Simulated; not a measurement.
**Ga2O3 (R-3c):In_Ga, thermodynamic levels from a 80-atom cell**

Aim: at which Fermi levels does In_Ga in Ga2O3 (R-3c) change its charge? The model is a cell of 80 host atoms with 1 Ga taken out and 1 In put in.

Calculated with an electronic-structure code; place-levels on PBEsol runs: charge-transition levels and formation energies with image-charge correction and potential alignment at the atomic sites; PAW set soft_1.

**1. The starting structure**

The cell holds 80 atoms: 31 Ga, 48 O and 1 In. Its edges and angles: a = 10.665 Å, b = 10.665 Å, c = 10.665 Å, α = 55.9°, β = 55.9°, γ = 55.9°. It derives from Ga2O3 (space group R-3c). Nearest the centre at fractional (0.572, 0.572, 0.572): In73 at 0.00 Å, O57 at 1.93 Å, O35 at 1.93 Å, O66 at 1.93 Å, O68 at 2.08 Å, O39 at 2.08 Å, O60 at 2.08 Å, Ga74 at 2.84 Å.

Structure file:

```xyz
80
Lattice="5.0010 2.8873 8.9658 -5.0010 2.8873 8.9658 0.0000 -5.7747 8.9658" Properties=species:S:1:pos:R:3 pbc="T T T"
Ga    0.0000    0.0000   11.5084
Ga    0.0000    0.0000    8.6647
Ga    0.0000    0.0000    1.9403
Ga    0.0000    0.0000    4.7840
O     0.7571    1.5760    5.6036
O     0.9863   -1.4437    5.6036
O    -1.7434   -0.1323    5.6036
O    -0.7571   -1.5760    7.8451
O     1.7434    0.1323    7.8451
O    -0.9863    1.4437    7.8451
Ga    0.0000   -2.8873   15.9913
Ga    0.0000   -2.8873   13.1476
Ga    0.0000   -2.8873    6.4232
Ga    0.0000   -2.8873    9.2670
O     0.7571   -1.3114   10.0866
O     0.9863   -4.3310   10.0866
O    -1.7434   -3.0197   10.0866
O    -0.7571   -4.4633   12.3280
O     1.7434   -2.7550   12.3280
O    -0.9863   -1.4437   12.3280
Ga   -2.5005    1.4437   15.9913
Ga   -2.5005    1.4437   13.1476
Ga   -2.5005    1.4437    6.4232
Ga   -2.5005    1.4437    9.2670
O    -1.7434    3.0197   10.0866
O    -1.5142    0.0000   10.0866
O    -4.2439    1.3114   10.0866
O    -3.2576   -0.1323   12.3280
O    -0.7571    1.5760   12.3280
O    -3.4868    2.8873   12.3280
Ga   -2.5005   -1.4437   20.4742
Ga   -2.5005   -1.4437   17.6305
Ga   -2.5005   -1.4437   10.9061
Ga   -2.5005   -1.4437   13.7499
O    -1.7434    0.1323   14.5695
O    -1.5142   -2.8873   14.5695
O    -4.2439   -1.5760   14.5695
O    -3.2576   -3.0197   16.8109
O    -0.7571   -1.3114   16.8109
O    -3.4868    0.0000   16.8109
Ga    2.5005    1.4437   15.9913
Ga    2.5005    1.4437   13.1476
Ga    2.5005    1.4437    6.4232
Ga    2.5005    1.4437    9.2670
O     3.2576    3.0197   10.0866
O     3.4868    0.0000   10.0866
O     0.7571    1.3114   10.0866
O     1.7434   -0.1323   12.3280
O     4.2439    1.5760   12.3280
O     1.5142    2.8873   12.3280
Ga    2.5005   -1.4437   20.4742
Ga    2.5005   -1.4437   17.6305
Ga    2.5005   -1.4437   10.9061
Ga    2.5005   -1.4437   13.7499
O     3.2576    0.1323   14.5695
O     3.4868   -2.8873   14.5695
O     0.7571   -1.5760   14.5695
O     1.7434   -3.0197   16.8109
O     4.2439   -1.3114   16.8109
O     1.5142    0.0000   16.8109
Ga    0.0000    2.8873   20.4742
Ga    0.0000    2.8873   17.6305
Ga    0.0000    2.8873   10.9061
Ga    0.0000    2.8873   13.7499
O     0.7571    4.4633   14.5695
O     0.9863    1.4437   14.5695
O    -1.7434    2.7550   14.5695
O    -0.7571    1.3114   16.8109
O     1.7434    3.0197   16.8109
O    -0.9863    4.3310   16.8109
Ga    0.0000    0.0000   24.9572
Ga    0.0000    0.0000   22.1134
In    0.0000    0.0000   15.3891
Ga    0.0000    0.0000   18.2328
O     0.7571    1.5760   19.0524
O     0.9863   -1.4437   19.0524
O    -1.7434   -0.1323   19.0524
O    -0.7571   -1.5760   21.2938
O     1.7434    0.1323   21.2938
O    -0.9863    1.4437   21.2938
```

Screening for the image-charge correction: ε∞ = (4.48, 4.48, 4.34), ε0 = (13.08, 13.08, 18.82), from a response run on this crystal (DFPT, PBEsol) at that run's own cell.

The cell's shortest repeat is 10.0 Å.

**2. What was run first**

Levels follow from differences of total energies between charge states, each relaxed by itself.

Each atom starts 0.05 Å or so off its site in a random direction: a symmetric start keeps its symmetry, and would miss off-centre moves and Jahn–Teller distortions. Forces are taken at one point at (¼, ¼, ¼). The cell holds 1 electron more than the neutral one, with a uniform background that keeps it neutral on the whole. The electron count is odd, so at least one spin is unpaired; this run locks the moment at 1 μB.

The sampling was tested on the host first: at the k-points planned (1x1x1 shifted 0.25 0.25 0.25) its energy lies 0.008 eV an atom from the dense-mesh value, under the bound of 0.02 eV set for this test; that bounds the host's error, not the defect's.

One state's input; the others differ in charge, spin, start and seed, and in occupations where the table says so.

qm1_M1.relax/input.yaml

```yaml
crystal:
  lattice:
    - [2.50051634, 1.4436738, 4.48291352]
    - [-2.50051634, 1.4436738, 4.48291352]
    - [0.0, -2.88734754, 4.48291354]
  atoms:
    - { symbol: Ga, position: [0.85572467, 0.85572467, 0.85572467] }
    - { symbol: Ga, position: [0.64427533, 0.64427533, 0.64427533] }
    - { symbol: Ga, position: [0.14427533, 0.14427533, 0.14427533] }
    - { symbol: Ga, position: [0.35572467, 0.35572467, 0.35572467] }
    - { symbol: O, position: [0.75, 0.4472156, 0.0527844] }
    - { symbol: O, position: [0.4472156, 0.0527844, 0.75] }
    - { symbol: O, position: [0.0527844, 0.75, 0.4472156] }
    - { symbol: O, position: [0.25, 0.5527844, 0.9472156] }
    - { symbol: O, position: [0.9472156, 0.25, 0.5527844] }
    - { symbol: O, position: [0.5527844, 0.9472156, 0.25] }
  supercell: [2, 2, 2]
  defects: [{ substitution: { at: 72, symbol: In } }]
total_charge: -1
basis:
  ecutwfc: 420
  xc_grid: 2
hamiltonian:
  xc: pbesol
  pseudopotentials: { kind: paw, paw: { folder: soft_1 }, xc_functional: pbe }
kpoints:
  mp_grid: { grid: [1, 1, 1], shift: [0.25, 0.25, 0.25] }
magnetization:
  spin_polarized: true
  initial_magnetization: 1
  spin_locking: { lock_magnetization: hard }
scf:
  occupations: { method: fixed }
  max_iter: 60
output:
  forces: true
  charged_corrections:
    epsilon: [4.48, 4.48, 4.34]
    static_epsilon: [13.08, 13.08, 18.82]
relax:
  f_tol: 0.02
  max_steps: 80
  random_displacement: { amplitude: 0.05, seed: 1023 }
checkpoint:
  write: "../qm1_M1.relax.run"
  compress: false
  write_wavefunctions: true
  write_every: 100000
```

The run is started by

```sh
dft run input.yaml --threads 4 --pin off --max-ram 15073MiB --backend cpu --events-out ev --progress --plain --runs-dir out
```

Defect states can disperse in a cell of this size, so the energy is taken again at a 2×2×2 shifted mesh, on the relaxed structure.

The run of this state that the levels use, under PBEsol:

qm1_M1.point/input.yaml

```yaml
crystal:
  checkpoint: "../qm1_M1.relax.run"
  host: checkpoint
total_charge: -1
basis:
  ecutwfc: 420
  xc_grid: 2
hamiltonian:
  xc: pbesol
  pseudopotentials: { kind: paw, paw: { folder: soft_1 }, xc_functional: pbe }
kpoints:
  mp_grid: { grid: [2, 2, 2], shift: [0.5, 0.5, 0.5] }
magnetization:
  spin_polarized: true
  initial_magnetization: 1
  spin_locking: { lock_magnetization: hard }
scf:
  occupations: { method: fermi_dirac, width: 0.01 }
  max_iter: 60
output:
  forces: true
  eigenvalues: true
  charged_corrections:
    epsilon: [4.48, 4.48, 4.34]
    static_epsilon: [13.08, 13.08, 18.82]
    defect_position: [0.572138, 0.572138, 0.572138]
  eigenstates: { localisation: true }
  populations: true
  efg: {}
  band_densities: [{ bands: [v1, v1] }, { bands: [c1, c1] }]
  write_density: true
  write_potential: true
  volumetric_format: npy
checkpoint:
  read: "../qm1_M1.relax.run"
  write: "../qm1_M1.point.run"
  compress: false
  write_wavefunctions: false
  write_every: 100000
```

Relaxations under PBEsol at one point at (¼, ¼, ¼); times on 4 threads of Arm Neoverse V1, shared host:

```
charge  moment (μB)  occupations        outcome  steps  largest displacement against the far atoms (Å)     time
    −1            1        fixed      converged      5                                            0.16  3.3 min
     0            0        fixed      converged      5                                            0.16     99 s
    +1            1        fixed  not converged      -                                               -  3.2 min
    +1            1  fermi-dirac      converged      5                                            0.15  5.2 min
```

Single points under PBEsol at a 2×2×2 shifted mesh; times on 4 threads of Arm Neoverse V1, shared host:

```
charge  moment (μB)  occupations    outcome     time
    −1            1  fermi-dirac  converged  5.3 min
     0            0  fermi-dirac  converged  2.4 min
    +1            1  fermi-dirac  converged  6.3 min
```

Distances (Å) from In73 to the nearest atoms after relaxation with PBEsol:

```
charge  moment (μB)      1.      2.      3.      4.      5.      6.
    −1            1  O 2.06  O 2.06  O 2.06  O 2.21  O 2.21  O 2.21
     0            0  O 2.06  O 2.06  O 2.06  O 2.21  O 2.21  O 2.21
    +1            1  O 2.06  O 2.06  O 2.06  O 2.20  O 2.20  O 2.20
```

**3. Levels against the band edges, PBEsol**

A charged cell interacts with its images and the background, and its potential has another zero than the host's. place-levels removes the first by a point-charge model, screened by the static dielectric constant since the ions have relaxed around the charge, and the second by comparing potentials at atoms far from the defect.

The host is a run of the defect-free crystal in the same cutoffs, grids and k-points, so that basis and sampling errors cancel in part in the differences. The host is run in a cell of 10 atoms on a matching mesh. Its band edges are searched through the zone by a band path, so the gap is smaller than, or equal to, that on the mesh. Chemical potentials are energies per atom of Ga (alpha-Ga (Cmce)) and In (body-centred tetragonal), run with the same functional and cutoff.

levels.point.yaml

```yaml
host:
  run: host.point.run
states: [qm1_M1.point.run, q0.point.run, qp1_M1.point.run]
geometry_from:
  qm1_M1.point.run: qm1_M1.relax.run
  q0.point.run: q0.relax.run
  qp1_M1.point.run: qp1_M1.relax_smeared.run
  host.point.run: host.relax.run
chemical_potentials:
  Ga:
    energy: -3743.205341
    dataset: <sha256 of the dataset>
  In:
    energy: -5525.471333
    dataset: <sha256 of the dataset>
epsilon: [4.48, 4.48, 4.34]
static_epsilon: [13.08, 13.08, 18.82]
vertical:
  - { from: qm1_M1.point.run, to: qm1_M1.point_neutral.run }
  - { from: qp1_M1.point.run, to: qp1_M1.point_neutral.run }
```

The run is started by

```sh
dft place-levels levels.point.yaml -- --threads 4 --pin off --max-ram 15073MiB
```

Numbers of over 12 decimals in the logs are rounded to 6 here.

The program printed:

```text
[... repeated set-up lines and file paths are left out, and long positions are rounded to six places ...]
(+1/0) 0.000 eV above the valence edge (-0.158 eV without the band-filling correction), 2.698 eV under the conduction edge
(0/-1) 2.706 eV above the valence edge (+4.057 eV without the band-filling correction), in the conduction band
formation energy of charge +1: +1.253 eV with the Fermi level at the valence edge
formation energy of charge 0: +1.253 eV with the Fermi level at the valence edge
formation energy of charge -1: +3.959 eV with the Fermi level at the valence edge
vertical -1 to 0: no energy, since no alignment is typed
  the change from vertical[0].from (qm1_M1.point.run) to vertical[0].to (qm1_M1.point_neutral.run): by its potential at epsilon [4.48, 4.48, 4.34] it stands at 0.558 0.558 0.558, with an rms radius of about 6.0 Å (3.5 3.5 3.5 Å across the planes of the cell's [...]
vertical +1 to 0: no energy, since no alignment is typed
  the change from vertical[1].from (qp1_M1.point.run) to vertical[1].to (qp1_M1.point_neutral.run): by its potential at epsilon [4.48, 4.48, 4.34] it stands at 0.517 0.518 0.516, with an rms radius of about 4.3 Å (2.5 2.5 2.5 Å across the planes of the cell's [...]
  edges by pbesol, gap 2.698 eV; the host is sampled to repeats of 20.00 Å
  the defect's cells are sampled to repeats of 20.00 Å, like sampling
  charge +1: -148524.1439 eV with its correction of +0.236 eV, at epsilon [13.08, 13.08, 18.82], aligned at sites: +0.0827 eV, mean over 29 atomic sites at or beyond 5.00 Å from the defect at [0.5721, 0.5721, 0.5721], with +0.000000 for the charge's moments [...]
  states[2] (qp1_M1.point.run): levels filled in part (TS 0.008 eV): its energy is of no whole electron's
  charge 0: +0.000 eV for its dipole among its images, +0.000 omitted
  charge -1: -148502.3417 eV with its correction of -0.032 eV, at epsilon [13.08, 13.08, 18.82], aligned at sites: +0.1855 eV, mean over 29 atomic sites at or beyond 5.00 Å from the defect at [0.5721, 0.5721, 0.5721], with +0.000000 for the charge's moments [...]
  of states[2] (qp1_M1.point.run): it parts from the run at its places by a charge that spreads by about 2.5 Å along one vector (1.4 Å or more is wide), by its potential at epsilon [4.48, 4.48, 4.34], taken for that of held ions (one typed too small widens [...]
  of states[0] (qm1_M1.point.run): it parts from the run at its places by a charge that spreads by about 3.5 Å along one vector (1.4 Å or more is wide), by its potential at epsilon [4.48, 4.48, 4.34], taken for that of held ions (one typed too small widens [...]
  of vertical[0].from (qm1_M1.point.run): its moments are held at its close (magnetization.spin_locking), by a field of 0.520 eV a Bohr magneton, and its energy and levels are of the state that this holds: a run that lets them go can end lower; [...]
  vertical[1].from (qp1_M1.point.run): levels filled in part (TS 0.008 eV): its energy is of no whole electron's
  of vertical[1].from (qp1_M1.point.run): it parts from the run at its places by a charge that spreads by about 2.5 Å along one vector (1.4 Å or more is wide), by its potential at epsilon [4.48, 4.48, 4.34], taken for that of held ions (one typed too small [...]
```

Elapsed: 0.38 s, on 4 threads of Arm Neoverse V1, shared host.

Under PBEsol the gap is 2.70 eV, (+1/0) 0.00 (with band filling), (0/−1) 2.71 (outside the gap) (with band filling) eV.

(Part 1 of 2 ends here.)

[Logs are printed without paths, hosts, clocks, repeated set-up lines and the standing remarks that a program may print on its own settings, such as how far it seeks lower states.]

[Hosts, paths, dates, database ids (printed as entryN), source tags and the programs' standing remarks are cut or masked in the printed files.]

[Where a table of states has a column of steps, it counts the stored structures, which are thinned; the runs took as many ionic steps or more.]

[A defect's name tells the site on which it was built; relaxed atoms can leave that site.]

[For some hosts the program warned that the k-mesh of the response run may be too coarse for force constants and the static dielectric constant; such warnings are not shown here.]
